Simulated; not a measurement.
# BaThO3 (Pm-3m): the gap up the ladder of methods

Wanted: a ladder of band gaps for BaThO3 (Pm-3m), from density functionals to G0W0.

Program: an electronic-structure code. Level of theory: density functionals, hybrids and G0W0, plane waves, PAW. Results are calculated unless marked as measured.

The database entry behind the starting cell is an old determination (1934), so it need not match the best structure at ambient conditions.

In doubt: masses and optical values from hybrid runs of this build are listed as unsure (step 7), which bears on the screening that GW takes from such a start.

## Step 1: Starting point

Symmetry: Pm-3m, No. 221, cubic system. The conventional cell has a = 4.480 Å, b = 4.480 Å, c = 4.480 Å, α = 90.00°, β = 90.00°, γ = 90.00°. Nearest to Ba lie 12 O at 3.17 Å. Nearest to Th lie 6 O at 2.24 Å. Nearest to O lie 2 Th at 2.24 Å and 4 Ba at 3.17 Å. Farther neighbours and most contacts between anions are not listed.

The cell and positions come from the Crystallography Open Database and are kept as given unless a step says otherwise. Spin-orbit coupling is left out unless a step names it. The default PAW set here is soft_2. Its files were made with PBE.

## Step 2: LDA on the 6×6×6 mesh

Levels along a band path and on the mesh show where this functional puts the band edges.

This step: DFT, LDA, plane waves, PAW.

The input, input.yaml:

```yaml
crystal:
  lattice:
    - [4.48, 0.0, 0.0]
    - [0.0, 4.48, 0.0]
    - [0.0, 0.0, 4.48]
  atoms:
    - { symbol: Ba, position: [0.0, 0.0, 0.0] }
    - { symbol: Th, position: [0.5, 0.5, 0.5] }
    - { symbol: O, position: [0.5, 0.5, 0.0] }
    - { symbol: O, position: [0.0, 0.5, 0.5] }
    - { symbol: O, position: [0.5, 0.0, 0.5] }
kpoints:
  mp_grid: { grid: [6, 6, 6] }
  band_path:
    path:
      - [[0.0, 0.0, 0.0], [0.0, 0.5, 0.0], [0.5, 0.5, 0.0], [0.0, 0.0, 0.0], [0.5, 0.5, 0.5], [0.0, 0.5, 0.0]]
      - [[0.5, 0.5, 0.5], [0.5, 0.5, 0.0]]
    npoints: 10
hamiltonian:
  xc: lda
scf:
  occupations: { method: fermi_dirac, width: 0.02 }
  n_extra_bands: 5
output:
  eigenvalues: true
```

Started as:

```sh
> dft run input.yaml --threads 16 --pin off --max-ram 82944MiB --backend cuda --events-out ev --progress --plain --runs-dir out --devices 1 --max-vram 78GiB
```

Numbers of over 12 decimals in the logs are rounded to 6 here.

Log:

```text
scf.n_extra_bands = 5 over 20 filled bands (N_el = 40.0): the run solves 25 bands
GPUs: using 1 of 1 available (devices: 1).
Engine: dft, aarch64-unknown-linux-gnu
Pseudopotentials: kind: paw
Pseudopotential: Ba, paw, valence charge 10, recommended cutoff 420 eV (normal), Ba.paw
Pseudopotential: Th, paw, valence charge 12, recommended cutoff 420 eV (normal), Th.paw
Pseudopotential: O, paw, valence charge 6, recommended cutoff 420 eV (normal), O.paw
Functional definition: SPW92
  exchange = slater_x
  correlation = pw_c
device memory: the entry about to start is reckoned to put 1.1 GiB on a device that reports 132.7 GiB free (of which the cap on the GPU budget leaves the run 78.0 GiB)
GPU FFT provider: cuFFT
GPU libraries: cuBLAS 13.8.1, cuFFT 12.4.0, cuSOLVER 12.3.2
GPU matrix products: emulated (plane waves: as basis.precision tells), large ones in fixed point in workspaces of 1.00 GiB
Crystal: 5 atoms, lattice volume = 89.915 Å³
Basis set: ecut = 420 eV, 1791 PW (Γ)
Bands: 25, of which v1, the nominal top of the filled ones, is band 20 counted from 1 (19 counted from 0)
Symmetry: 48 space group operations
Space group: Pm-3m (ITA 221), of the structure as read, at distance tolerance 4.5e-5 Å
k-points: 20 of 216
Non-local potential: Ba, projectors of the file, l = 0: 3, l = 1: 2, l = 2: 2, l = 3: 2
Non-local potential: Th, projectors of the file, l = 0: 3, l = 1: 2, l = 2: 2, l = 3: 3
Non-local potential: O, projectors of the file, l = 0: 2, l = 1: 2, l = 2: 1
PAW form: soft (Blöchl's): semilocal exchange-correlation on the pseudo side does not see the compensation charge
PAW frozen core: Ba, regenerated for the run's functional, and the local potential with it (the file was generated under x = pbe(κ = 0.804, μ = 0.219515), c = pbe(β = 0.066725))
PAW frozen core: Th, regenerated for the run's functional, and the local potential with it (the file was generated under x = pbe(κ = 0.804, μ = 0.219515), c = pbe(β = 0.066725))
PAW frozen core: O, regenerated for the run's functional, and the local potential with it (the file was generated under x = pbe(κ = 0.804, μ = 0.219515), c = pbe(β = 0.066725))
PAW one-centre angular grid: Ba, 194 points (default); XC on 64 Gauss nodes
PAW one-centre angular grid: Th, 590 points (default); XC on 64 Gauss nodes
PAW one-centre angular grid: O, 110 points (default); XC on 64 Gauss nodes
Initial density: superposition of atomic densities (neutral atoms: chi_scale 0, normalization atom), corrected by the library's trained network
Initial wavefunctions: pseudopotential atomic-orbital guess
GPU buffer pool allocated for 27000 grid points (all kernels)
GPU transforms: local potential and band sums: pruned to the plane-wave sphere, on 30×30×30
Functional: x = slater, c = lda
SCF iter   1: F=—  HF=-20326.740972 eV  |F-HF|=—  |Δ(HF+E_count)|=         —  Δρ=1.63e-2  dr2=2.41e-1  ethr=1.77e-3  ⟨swp⟩=7.7  Hψ=2820  notcnv=0
preconditioner: auto → Resta (q_TF=auto, 2.384 Å⁻¹)  ε∞=4.4  [insulator: Δε(μ)=2.621 eV  Ē_g=12.732 eV  σ=0.020 eV  W_gap=1.00  n_scr=18 (ndim 8)  ℏωp=23.5 eV  f_vac=0.001  D(μ)=0.00/eV (n_scr^D=0)  ε∞_Penn≈4.4]
SCF iter   2: F=—  HF=-20326.694138 eV  |F-HF|=—  |Δ(HF+E_count)|=   4.68e-2  Δρ=7.05e-3  dr2=2.62e-2  ethr=6.03e-4  ⟨swp⟩=2.8  Hψ=1027  notcnv=0  defer=19
SCF iter   3: F=—  HF=-20326.687824 eV  |F-HF|=—  |Δ(HF+E_count)|=   6.31e-3  Δρ=1.87e-3  dr2=2.33e-3  ethr=6.55e-5  ⟨swp⟩=2.4  Hψ=819  notcnv=0  defer=20
SCF iter   4: F=—  HF=-20326.687023 eV  |F-HF|=—  |Δ(HF+E_count)|=   8.01e-4  Δρ=1.80e-4  dr2=3.37e-5  ethr=5.81e-6  ⟨swp⟩=2.8  Hψ=764  notcnv=0  defer=20
SCF iter   5: F=—  HF=-20326.686980 eV  |F-HF|=—  |Δ(HF+E_count)|=   4.34e-5  Δρ=2.75e-5  dr2=1.08e-6  ethr=8.43e-8  ⟨swp⟩=2.3  Hψ=817  notcnv=0  defer=20
SCF iter   6: F=-20326.686980 eV  HF=-20326.686980 eV  |F-HF|=2.07e-8  |Δ(HF+E_count)|=   5.98e-8  Δρ=8.91e-6  dr2=8.95e-8  ethr=2.50e-10  ⟨swp⟩=8.6  Hψ=2021  notcnv=0
SCF 1 converged in 6 iterations: F = -20326.686980 eV  dr2 = 8.95e-8
[...]
device memory: the entry about to start is reckoned to put 1.8 GiB on a device that reports 132.7 GiB free (of which the cap on the GPU budget leaves the run 78.0 GiB)
NSCF: frozen V_eff on 62 k-points, pencils in batches of 32, up to order 112
SCF converged after 6 iterations
Free energy (F): -20326.686980 eV
Harris-Foulkes:  -20326.686980 eV  (|F-HF|=2.07e-8)
Internal energy: -20326.686980 eV  (E = F + TS)
E sigma→0 (E₀):  -20326.686980 eV
Fermi energy:    11.390087 eV
--- Per-component energies (eV) ---
  E_band       = -27.802888
  E_kinetic    = 926.839116
  E_local      = -1755.628796  (includes V_loc(G=0)·N_el)
  E_nonlocal   = 373.140507
  E_hartree    = 613.004563
  E_xc         = -775.198965
  E_vxc        = -600.035914  (∫ρ·V_xc dr)
  E_paw        = -17189.456251  (= ΣΔE_a)
  E_vpaw       = -198.133180  (= ΣTr[D̂ρ^β])
  E_aug_tail   = 0.007449  (compensation charges beyond the density's cutoff)
  E_ewald      = -2520.208761
  E_core_change = 0.814159  (= ΣΔE_core)
  E_smearing   = -0.000000  (= −TS)
  E_closure    = 0.000000  (closes the sum)
  Σ components = -20326.686980   (vs F -20326.686980, Δ=0.00e0)
--- Band table (eV; the first three rows and the last of 20) ---
  k-point 0: bands = [... 16 lower, 7.8000, 9.9424, 9.9424, 9.9424, 12.8267, 12.8267, 12.9323, 13.3182, ... 1 higher]
  k-point 1: bands = [... 16 lower, 7.7266, 9.2002, 9.8778, 9.8778, 13.1535, 13.1725, 13.4433, 13.5042, ... 1 higher]
  k-point 2: bands = [... 16 lower, 7.5541, 7.8621, 9.7703, 9.7703, 13.7966, 13.8492, 13.8980, 14.7482, ... 1 higher]
  k-point 19: bands = [... 16 lower, 6.9410, 8.7711, 8.7711, 8.7711, 13.7073, 13.7073, 13.7073, 14.7276, ... 1 higher]
```

It took 1.3 s on 1 × NVIDIA GB200 (shared by 2 runs) with 16 threads of Arm Neoverse V2, shared host; peak memory 1 GiB.

Numbers from this step:

| Item | Value |
| --- | --- |
| filled bands | 20 |
| gap | 2.884 eV |
| valence top at | Γ |
| conduction bottom at | Γ |
| least direct gap | 2.884 eV |

Over mesh and path the gap is 2.884 eV, direct, at k = Γ.

## Step 3: LDA+SOC on the 6×6×6 mesh

This run has two-component orbitals with spin-orbit coupling.

This step: DFT, LDA with spin-orbit coupling, plane waves, PAW.

input.yaml, the sections that differ from step 2:

```yaml
kpoints:
  mp_grid: { grid: [6, 6, 6] }
  band_path:
    path: [[0.0, 0.0, 0.0], [0.0, 0.5, 0.0], [0.5, 0.5, 0.0], [0.5, 0.5, 0.5]]
    npoints: 1
scf:
  occupations: { method: fixed }
  n_extra_bands: 10
magnetization:
  noncollinear: true
  spin_orbit: true
# crystal, hamiltonian, output: as in step 2
```

Log:

```text
[...]
GPUs: using 1 of 1 available (devices: 1).
[...]
non-collinear run that drives no moment, with spin-orbit: no starting moment large enough to seed its density (crystal.atoms[].spin), no starting occupations that ask for one, no magnetisation constraint and no magnetic field, so the semilocal B_xc is pinned to zero
concurrent solve slots: 10 of 16 are kept, ahead of what memory takes: no pass of the eigensolver takes more rounds on 10
[...]
GPU FFT provider: cuFFT
GPU libraries: cuBLAS 13.8.1, cuFFT 12.4.0, cuSOLVER 12.3.2
[...]
Crystal: 5 atoms, lattice volume = 89.915 Å³
Basis set: ecut = 420 eV, 1791 PW (Γ)
Bands: 50, of which v1, the nominal top of the filled ones, is band 40 counted from 1 (39 counted from 0)
Symmetry: 48 space group operations + 48 with time reversal
[...]
k-points: 20 of 216
[...]
Absolute magnetization: 0.0000 μB (∫|m|)
  site 0: m = (+0.0000, +0.0000, +0.0000) μB, |m| = 0.0000 μB  (R = 1.31 Å)
  site 1: m = (+0.0000, +0.0000, +0.0000) μB, |m| = 0.0000 μB  (R = 0.92 Å)
  site 2: m = (+0.0000, +0.0000, +0.0000) μB, |m| = 0.0000 μB  (R = 0.92 Å)
  site 3: m = (+0.0000, +0.0000, +0.0000) μB, |m| = 0.0000 μB  (R = 0.92 Å)
  site 4: m = (+0.0000, +0.0000, +0.0000) μB, |m| = 0.0000 μB  (R = 0.92 Å)
Free energy (F): -20401.198203 eV
[...]
Internal energy: -20401.198203 eV  (E = F + TS)
E sigma→0 (E₀):  -20401.198203 eV
Fermi energy:    10.540563 eV
[...]
--- Band table (eV; the first three rows and the last of 20) ---
  k-point 0: bands = [... 36 lower, 10.5406, 10.5406, 10.5406, 10.5406, 12.8276, 12.8276, 12.8276, 12.8276, ... 6 higher]
  k-point 1: bands = [... 36 lower, 10.0384, 10.0384, 10.4537, 10.4537, 13.1559, 13.1559, 13.1721, 13.1721, ... 6 higher]
  k-point 2: bands = [... 36 lower, 9.4512, 9.4512, 10.3106, 10.3106, 13.7926, 13.7926, 13.8528, 13.8528, ... 6 higher]
  k-point 19: bands = [... 36 lower, 8.7735, 8.7735, 8.7735, 8.7735, 13.6033, 13.6033, 13.7764, 13.7764, ... 6 higher]
[key lines of the parts left out:]
SCF converged after 8 iterations
Magnetization: |M| = 0.0000 μB,  M = (+0.0000, +0.0000, +0.0000) μB
```

Elapsed: 2 s, on 1 × NVIDIA GB200 (shared by 2 runs) with 16 threads; peak memory 1.1 GiB; 5.9 s of CPU time.

This step gave:

```
gap                  : 2.287 eV
valence top at       : Γ
conduction bottom at : Γ
least direct gap     : 2.287 eV
```

Over mesh and listed points the gap is 2.287 eV, direct, at k = Γ. LDA+SOC against LDA: 2.287 − 2.884 = −0.597 eV, with the same mesh, set of files (read in its fully relativistic form for the spin-orbit run) and cutoff, and both edges at the same k points. The spin-orbit run sees mesh and listed points alone, so its gap is an upper bound: the coupling can move an edge off these points, and the change over the zone, its sign included where it is small, is not known.

## Step 4: HSE06 on the 4×4×4 mesh

HSE06 mixes in a quarter of exact exchange at short range.

This step: DFT, HSE06, plane waves, PAW.

input.yaml, the sections that differ from step 3:

```yaml
kpoints:
  mp_grid: { grid: [4, 4, 4] }
  band_path:
    path: [[0.0, 0.0, 0.0], [0.0, 0.5, 0.0], [0.5, 0.5, 0.0], [0.5, 0.5, 0.5]]
    npoints: 1
hamiltonian:
  xc: hse06
scf:
  occupations: { method: fixed }
  n_extra_bands: 5
# crystal, output: as in step 3
# magnetization: removed
```

Log:

```text
[...]
GPUs: using 1 of 1 available (devices: 1).
[...]
davidson cushion auto → on  (no smearing: the cushion is to keep the highest requested band from converging to the state above it; pin scf.eigensolver.cushion to override)
[...]
Crystal: 5 atoms, lattice volume = 89.915 Å³
Basis set: ecut = 420 eV, 1791 PW (Γ)
Bands: 25, of which v1, the nominal top of the filled ones, is band 20 counted from 1 (19 counted from 0)
[...]
Fermi energy:    9.334270 eV
[...]
--- Band table (eV; the first three rows and the last of 10) ---
  k-point 0: bands = [... 16 lower, 7.1462, 9.3343, 9.3343, 9.3343, 13.7236, 13.7236, 13.9601, 14.2149, ... 1 higher]
  k-point 1: bands = [... 16 lower, 6.9916, 7.7971, 9.2093, 9.2093, 14.4278, 14.4442, 14.5353, 15.1852, ... 1 higher]
  k-point 2: bands = [... 16 lower, 6.7928, 6.8468, 9.1087, 9.1087, 15.2379, 15.2545, 15.3385, 15.5325, ... 1 higher]
  k-point 9: bands = [... 16 lower, 6.1378, 8.1954, 8.1954, 8.1954, 14.7058, 14.7058, 14.7058, 16.1876, ... 1 higher]
[key lines of the parts left out:]
Free energy (F): -20900.902077 eV
```

Elapsed: 4.7 s, on 1 × NVIDIA GB200 (shared by 2 runs) with 16 threads; peak memory 1.3 GiB; 17 s of CPU time.

Numbers from this step:

| Property | Result |
| --- | --- |
| gap | 4.389 eV |
| valence top at | Γ |
| conduction bottom at | Γ |
| least direct gap | 4.389 eV |
| exact-exchange fraction | 0.25 |

Over mesh and listed points the gap is 4.389 eV, direct, at k = Γ. HSE06 against LDA: 4.389 − 2.884 = +1.505 eV. The runs also differ in mesh (6×6×6 and 4×4×4), so how much of this comes from the functional alone is not known.

## Step 5: HSE06+SOC on the 4×4×4 mesh

This step: DFT, HSE06 with spin-orbit coupling, plane waves, PAW.

input.yaml, as its differences from that of step 4:

```diff
@@ -20,3 +20,6 @@
   occupations: { method: fixed }
-  n_extra_bands: 5
+  n_extra_bands: 10
+magnetization:
+  noncollinear: true
+  spin_orbit: true
 output:
```

Log:

```text
[...]
GPUs: using 1 of 1 available (devices: 1).
[...]
Crystal: 5 atoms, lattice volume = 89.915 Å³
Basis set: ecut = 420 eV, 1791 PW (Γ)
Bands: 50, of which v1, the nominal top of the filled ones, is band 40 counted from 1 (39 counted from 0)
Symmetry: 48 space group operations + 48 with time reversal
[...]
k-points: 10 of 64
[...]
--- Band table (eV; the first three rows and the last of 10) ---
  k-point 0: bands = [... 36 lower, 9.9792, 9.9792, 9.9792, 9.9792, 13.7240, 13.7240, 13.7240, 13.7240, ... 6 higher]
  k-point 1: bands = [... 36 lower, 9.0479, 9.0479, 9.8148, 9.8148, 14.4293, 14.4293, 14.4386, 14.4386, ... 6 higher]
  k-point 2: bands = [... 36 lower, 8.6528, 8.6528, 9.6820, 9.6820, 15.2403, 15.2403, 15.2411, 15.2411, ... 6 higher]
  k-point 9: bands = [... 36 lower, 8.1914, 8.1914, 8.1914, 8.1914, 14.5934, 14.5934, 14.7722, 14.7722, ... 6 higher]
[key lines of the parts left out:]
Magnetization: |M| = 0.0000 μB,  M = (+0.0000, +0.0000, +0.0000) μB
Free energy (F): -20931.456393 eV
Fermi energy:    9.979218 eV
```

Elapsed: 16 s, on 1 × NVIDIA GB200 (shared by 2 runs) with 16 threads; peak memory 2 GiB; 99 s of CPU time.

Numbers from this step:

| Quantity | Value |
| --- | --- |
| gap | 3.745 eV |
| valence top at | Γ |
| conduction bottom at | Γ |
| least direct gap | 3.745 eV |
| exact-exchange fraction | 0.25 |

Over mesh and listed points the gap is 3.745 eV, direct, at k = Γ. HSE06+SOC against HSE06: 3.745 − 4.389 = −0.644 eV, with the same mesh, set of files (read in its fully relativistic form for the spin-orbit run) and cutoff, and both edges at the same k points. The spin-orbit run sees mesh and listed points alone, so its gap is an upper bound: the coupling can move an edge off these points, and the change over the zone, its sign included where it is small, is not known.

## Step 6: G0W0@LDA, 6×6×6 mesh, 2147 empty bands, screening to 480 eV, hard PAW files

G0W0 replaces the xc potential by a self-energy built once from the orbitals of the start. Levels are corrected in the window of bands that the input names, at points of the mesh.

This step: G0W0 on LDA, plane waves, PAW.

The input, input.yaml:

```yaml
crystal:
  lattice:
    - [4.48, 0.0, 0.0]
    - [0.0, 4.48, 0.0]
    - [0.0, 0.0, 4.48]
  atoms:
    - { symbol: Ba, position: [0.0, 0.0, 0.0] }
    - { symbol: Th, position: [0.5, 0.5, 0.5] }
    - { symbol: O, position: [0.5, 0.5, 0.0] }
    - { symbol: O, position: [0.0, 0.5, 0.5] }
    - { symbol: O, position: [0.5, 0.0, 0.5] }
kpoints:
  mp_grid: { grid: [6, 6, 6] }
hamiltonian:
  xc: lda
  pseudopotentials: { kind: paw, source: dft }
scf:
  occupations: { method: fixed }
gw:
  n_empty_bands: 2147
  ecut_chi: 480
  qp_bands: [v2, c2]
  qp_kpoints: band_edges
  screening: { model: contour_deformation }
```

Log:

```text
GPUs: using 1 of 1 available (devices: 1).
[...]
Crystal: 5 atoms, lattice volume = 89.915 Å³
Basis set: ecut = 930 eV, 5743 PW (Γ)
Bands: 25, of which v1, the nominal top of the filled ones, is band 20 counted from 1 (19 counted from 0)
Symmetry: 48 space group operations
[...]
k-points: 20 of 216
[...]
1    21     13.2103    -6.0401    -4.2654   -11.1124  0.8315    14.0232    14.0173  root
     1    22     13.2300    -6.3976    -4.2335   -11.4385  0.8279    14.0434    14.0375  root
[...]
19    19      8.8261   -24.7924     3.6882   -20.0538  0.7398     7.7606     7.7758  root
    19    20      8.8261   -24.7924     3.6882   -20.0538  0.7398     7.7606     7.7758  root
    19    21     13.7682    -8.0705    -4.7402   -13.9524  0.8232    14.9229    14.9099  root
    19    22     13.7682    -8.0705    -4.7402   -13.9524  0.8232    14.9229    14.9099  root
[key lines of the parts left out:]
SCF converged after 9 iterations
```

Wall time 5.3 min (1 × NVIDIA GB200 (shared by 2 runs) with 16 threads); peak memory 19 GiB; 23 min of CPU time.

Numbers from this step:

| Item | Value |
| --- | --- |
| bands summed | 2167 |
| RPA ε∞ on this mesh (eigenvalues) | 4.229, 4.229, 4.229 |
| plane waves in the screening matrix | 2109 |
| G0W0 gap over the corrected points | 4.629 eV |
| k of the valence top | 0, 0, 0 |
| k of the conduction bottom | 0, 0, 0 |
| starting gap on the mesh | 2.862 eV |
| Z at the valence top | 0.7632 |
| Z at the conduction bottom | 0.8347 |
| least direct G0W0 gap over the corrected points | 4.629 eV |

Over 13 of 20 irreducible mesh points the G0W0 gap is 4.629 eV, direct, at k = Γ. The LDA gap of this run on the mesh is 2.862 eV. The two states that bound the G0W0 gap lie that far apart at the start, so the correction of the gap is 4.629 − 2.862 = +1.767 eV.

## Step 7: G0W0@HSE06, 6×6×6 mesh, 621 empty bands, screening to 210 eV, hard PAW files

This step: G0W0 on HSE06, plane waves, PAW.

input.yaml, as its differences from that of step 6:

```diff
@@ -14,3 +14,3 @@
 hamiltonian:
-  xc: lda
+  xc: hse06
   pseudopotentials: { kind: paw, source: dft }
@@ -19,4 +19,4 @@
 gw:
-  n_empty_bands: 2147
-  ecut_chi: 480
+  n_empty_bands: 621
+  ecut_chi: 210.0
   qp_bands: [v2, c2]
```

Log:

```text
GPUs: using 1 of 1 available (devices: 1).
[...]
Crystal: 5 atoms, lattice volume = 89.915 Å³
Basis set: ecut = 930 eV, 5743 PW (Γ)
Bands: 25, of which v1, the nominal top of the filled ones, is band 20 counted from 1 (19 counted from 0)
Symmetry: 48 space group operations
[...]
k-points: 20 of 216
[...]
1    20      9.3483   -26.9046     3.2308   -23.4545  0.7989     9.1288     9.1291  root
     1    21     14.1310    -5.7688    -3.8587    -9.9860  0.8580    14.4904    14.4896  root
     1    22     14.1378    -6.1151    -3.8231   -10.3192  0.8555    14.5198    14.5189  root
[...]
19    19      8.2524   -24.8827     3.6229   -20.9684  0.7801     7.9602     7.9609  root
    19    20      8.2524   -24.8827     3.6229   -20.9684  0.7801     7.9602     7.9609  root
    19    21     14.7609    -7.5308    -4.1877   -12.2922  0.8517    15.3367    15.3345  root
    19    22     14.7609    -7.5308    -4.1877   -12.2922  0.8517    15.3367    15.3345  root
```

Elapsed: 95 s, on 1 × NVIDIA GB200 (shared by 2 runs) with 16 threads; peak memory 5 GiB; 4 min of CPU time.

Numbers from this step:

- bands summed: 641
- RPA ε∞ on this mesh (eigenvalues): 3.398, 3.398, 3.398
- plane waves in the screening matrix: 619
- G0W0 gap over the corrected points: 4.937 eV
- k of the valence top: 0, 0, 0
- k of the conduction bottom: 0, 0, 0
- starting gap on the mesh: 4.369 eV
- Z at the valence top: 0.7992
- Z at the conduction bottom: 0.8602
- least direct G0W0 gap over the corrected points: 4.937 eV

Over 13 of 20 irreducible mesh points the G0W0 gap is 4.937 eV, direct, at k = Γ. The HSE06 gap of this run on the mesh is 4.369 eV. The two states that bound the G0W0 gap lie that far apart at the start, so the correction of the gap is 4.937 − 4.369 = +0.568 eV. G0W0@HSE06 against G0W0@LDA with 641 bands (a further run, in the table below): 4.937 − 4.354 = +0.583 eV, with the same mesh, files and cutoffs, and both edges at the same k points.

[end of part 1 of 2]

[Paths, hosts, dates, memory and timing lines, banners, echoed tables and standing remarks are left out of the program output.]

[Logs are printed without paths, hosts, clocks, repeated set-up lines and the standing remarks that a program may print on its own settings, such as how far it seeks lower states.]

[Runs of the session that timed out or met a known fault of the program may be left out.]

[Cells called generated may have been cut or substituted from an entry of the Crystallography Open Database or the Materials Project.]

[Hosts, paths, dates, database ids (printed as entryN), source tags and the programs' standing remarks are cut or masked in the printed files.]

[Where an RPA ε∞ is given, it is that of the G0W0 mesh and is not shown converged in it. Names of k-points follow the symmetry that the program found, which can be lower than the space group named. Band edges on a path are those of the sampled points; other points can move an edge, and change direct to indirect where valleys lie close.]

[Hybrid gaps are those of their k-mesh and are not shown converged in it.]
